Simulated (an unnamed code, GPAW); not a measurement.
# A 6-layer slab of Cu(111): converging a work function, part 2 of 2

Wanted: a convergence study on the slab a 6-layer slab of Cu(111).

GPAW 26.7.0 and the unnamed code; unnamed-code plane waves; slab in vacuum with a dipole correction, relaxation (the session's first sound run).

So far, upper work function (eV): step 2 (relaxation, PBE) 4.80; step 3 (the slab's potential, PBE, GPAW) 4.78; step 6 (cutoff 700: ecut = 700, PBE, GPAW) 4.77.

## Step 9: K mesh 21×21: kpts = [21, 21]

run.py reads:

```python
import json
import numpy as np
from ase import Atoms
from gpaw import GPAW, PW

slab = Atoms(
    ['Cu', 'Cu', 'Cu', 'Cu', 'Cu', 'Cu'],
    positions=[
        [1.27633, 0.73689, 7.00000],
        [2.55266, 1.47378, 9.08423],
        [0.00000, 0.00000, 11.16847],
        [1.27633, 0.73689, 13.25678],
        [2.55266, 1.47378, 15.34491],
        [0.00000, -0.00000, 17.42983]],
    cell=[[2.55266, 0.0, 0.0], [1.27633, 2.21066, 0.0], [0.0, 0.0, 24.42117]],
    pbc=[True, True, False])

slab.calc = GPAW(mode=PW(400), xc='PBE', kpts={'size': (21, 21, 1), 'gamma': True},
                 occupations={'name': 'fermi-dirac', 'width': 0.1}, nbands='140%',
                 convergence={'density': 1e-05}, maxiter=200,
                 poissonsolver={'dipolelayer': 'xy'},
                 symmetry={'tolerance': 1e-3}, txt='slab.txt')
result = {}
energy = slab.get_potential_energy()
fermi = slab.calc.get_fermi_level()
v = slab.calc.get_electrostatic_potential().mean((0, 1)) - fermi
n = slab.calc.get_pseudo_density().mean((0, 1))
L = slab.cell[2, 2]
z = np.arange(len(v)) * L / len(v)
low, high = slab.positions[:, 2].min(), slab.positions[:, 2].max()
below, above = np.interp([low - 4.8, high + 4.8], z, v)
slopes = [np.interp(x, z, np.gradient(v, z)) for x in (low - 4.8, high + 4.8)]
eps = np.array([[slab.calc.get_eigenvalues(k, s) for k in range(len(slab.calc.get_ibz_k_points()))]
                for s in range(slab.calc.get_number_of_spins())]) - fermi
top, bottom = eps[eps < 0].max(), eps[eps > 0].min()
dipole = slab.get_dipole_moment()[2]
print(f'energy {energy:.4f} eV, Fermi level {fermi:.4f} eV, dipole {dipole:.5f} e A')
print(f'potential 4.8 A off the faces, from the Fermi level: lower {below:.4f} eV, upper {above:.4f} eV')
print(f'slope of the potential there: lower {slopes[0]:.5f}, upper {slopes[1]:.5f} eV/A')
print(f'nearest levels on the mesh: {top:.4f} and {bottom:.4f} eV')
print('magnetic moment', round(slab.get_magnetic_moment(), 3))
result.update(energy=energy, fermi=fermi, dipole=dipole, below=below, above=above, slopes=slopes, edges=[top, bottom],
              z=z.tolist(), v=v.tolist(), n=n.tolist(), positions=slab.positions.tolist(),
              forces=slab.get_forces(apply_constraint=False).tolist(), moments=slab.get_magnetic_moments().tolist())
json.dump(result, open('result.json', 'w'))
```

Command:

```bash
$ OMP_NUM_THREADS=1 OPENBLAS_NUM_THREADS=1 python run.py
```

This step gave:

- dipole along the normal: 7.67e-4 e·Å
- levels nearest the Fermi level on the mesh: -0.001491, 0.01863 eV from the Fermi level
- upper work function: 4.795 eV
- lower work function: 4.795 eV

The electrostatic potential energy of an electron (without an applied field's), less the Fermi level, planar mean oscillates, so the rows of the table below give means over windows of 2.09 Å about each position, cut where the curve ends. Its maxima inside the range that stand out by 2 % of the span (Å: eV): 8.0: -0.0378, 10.2: -0.115, 12.2: -0.0430, 14.3: -0.0802, 16.4: -0.0350. Its minima: 7.0: -19.0, 9.1: -19.1, 11.2: -19.1, 13.2: -19.1, 15.4: -19.2, 17.4: -18.9.

Electrostatic potential energy of an electron (without an applied field's), less the Fermi level, planar mean against z; means over each step:

```
z (Å)  electrostatic potential energy of an electron (without an applied field's), less the Fermi level, planar mean (eV)
 1.04                                                                                                                4.80
 3.13                                                                                                                4.79
 5.22                                                                                                                3.57
 7.31                                                                                                               -7.97
 9.40                                                                                                               -8.14
11.49                                                                                                               -8.12
13.58                                                                                                               -8.12
15.67                                                                                                               -8.13
17.77                                                                                                               -7.19
19.85                                                                                                                4.56
21.95                                                                                                                4.79
24.03                                                                                                                4.80
```

The upper face's work function is 4.795 eV, against 4.781 eV in the first plane-wave PBE run at this geometry.

## Step 10: Scheme Fermi-Dirac, smearing 0.3

Smearing changes the occupations near the Fermi level, and with them the level itself. Smearing helps the SCF of a metal converge, but it blurs occupations at band edges near the Fermi level.

run.py, as its differences from that of step 9:

```diff
@@ -17,4 +17,4 @@
 
-slab.calc = GPAW(mode=PW(400), xc='PBE', kpts={'size': (21, 21, 1), 'gamma': True},
-                 occupations={'name': 'fermi-dirac', 'width': 0.1}, nbands='140%',
+slab.calc = GPAW(mode=PW(400), xc='PBE', kpts={'size': (14, 14, 1), 'gamma': True},
+                 occupations={'name': 'fermi-dirac', 'width': 0.3}, nbands='140%',
                  convergence={'density': 1e-05}, maxiter=200,
```

Numbers from this step:

| Item | Value |
| --- | --- |
| dipole along the normal | 7.79e-4 e·Å |
| levels nearest the Fermi level on the mesh | -0.01577, 0.04674 eV from the Fermi level |
| upper work function | 4.834 eV |
| lower work function | 4.833 eV |

The upper face's work function is 4.834 eV, against 4.781 eV in the first plane-wave PBE run at this geometry.

## Step 11: The ladder

The runs compared:

```
no.                               run  upper work function (eV)  lower work function (eV)
  1                                pw                     4.781                     4.780
  2                        cutoff 700                     4.774                     4.774
  3                      k mesh 21×21                     4.795                     4.795
  4  scheme Fermi-Dirac, smearing 0.3                     4.834                     4.833
```

## Step 12: Without the dipole layer

The dipole layer is taken out and the cell repeats along the normal.

run.py, as its differences from that of step 10:

```diff
@@ -15,8 +15,7 @@
     cell=[[2.55266, 0.0, 0.0], [1.27633, 2.21066, 0.0], [0.0, 0.0, 24.42117]],
-    pbc=[True, True, False])
+    pbc=[True, True, True])
 
 slab.calc = GPAW(mode=PW(400), xc='PBE', kpts={'size': (14, 14, 1), 'gamma': True},
-                 occupations={'name': 'fermi-dirac', 'width': 0.3}, nbands='140%',
+                 occupations={'name': 'fermi-dirac', 'width': 0.1}, nbands='140%',
                  convergence={'density': 1e-05}, maxiter=200,
-                 poissonsolver={'dipolelayer': 'xy'},
                  symmetry={'tolerance': 1e-3}, txt='slab.txt')
```

The run finished with changed settings (dipole = false and pbc_z = true); it serves as a test.

Side by side:

```
                quantity  this run  sound run  difference
upper work function (eV)    4.7811     4.7813     -2.1e-4
lower work function (eV)    4.7808     4.7803      5.4e-4
```

## Step 13: Side by side

Results are gathered.

This step: comparison of work functions, dipole (GPAW 26.7.0).

Ladder, by row:

```
   step  code  work function, upper (eV)  work function, lower (eV)  dipole (e Å)
     pw  GPAW                      4.781                       4.78       7.56e-4
ecut200  GPAW                          -                          -       7.90e-4
ecut300  GPAW                      4.796                      4.796       7.55e-4
ecut700  GPAW                      4.774                      4.774       7.70e-4
     k5  GPAW                      4.991                       4.99       7.75e-4
     k8  GPAW                      4.866                      4.865       7.74e-4
    k21  GPAW                      4.795                      4.795       7.67e-4
  smear  GPAW                      4.834                      4.833       7.79e-4
  nodip  GPAW                      4.781                      4.781       7.42e-4
```

## Step 14: What came out

```json
{
 "work function, both faces": "4.78 eV",
 "dipole along the normal": "7.6e-4 e Å, near the numerical noise"
}
```

With plane waves and PBE the work function is 4.78 eV on the upper face and 4.78 eV on the lower. The measured value for this face is 4.9 eV (as compiled in "Anisotropic work function of elemental crystals", 2019, arxiv:1902.07811); the relaxed upper face lies 0.12 eV under it with PBE. Measured work functions scatter by a tenth of an eV or more between methods. The other smearing (Fermi-Dirac of 0.3 eV in place of Fermi-Dirac of 0.1) moves the two faces by 0.052 and 0.053 eV on the same mesh; a mesh is converged only for its smearing. Over the sound runs of the table the upper face's work function spans 4.774 (ecut700) to 4.834 eV (smear). The small printed dipole stands for a step of -24 meV from the lower to the upper face, and the probes find 1.0 meV; values this small are near the numerical noise of both. The in-plane lattice was kept as typed, which isn't the functional's own and leaves some strain; spin-orbit coupling and temperature are left out.

[Logs are printed without paths, hosts, clocks, repeated set-up lines and the standing remarks that a program may print on its own settings, such as how far it seeks lower states.]

[Hosts, paths, dates, database ids (printed as entryN), source tags and the programs' standing remarks are cut or masked in the printed files.]
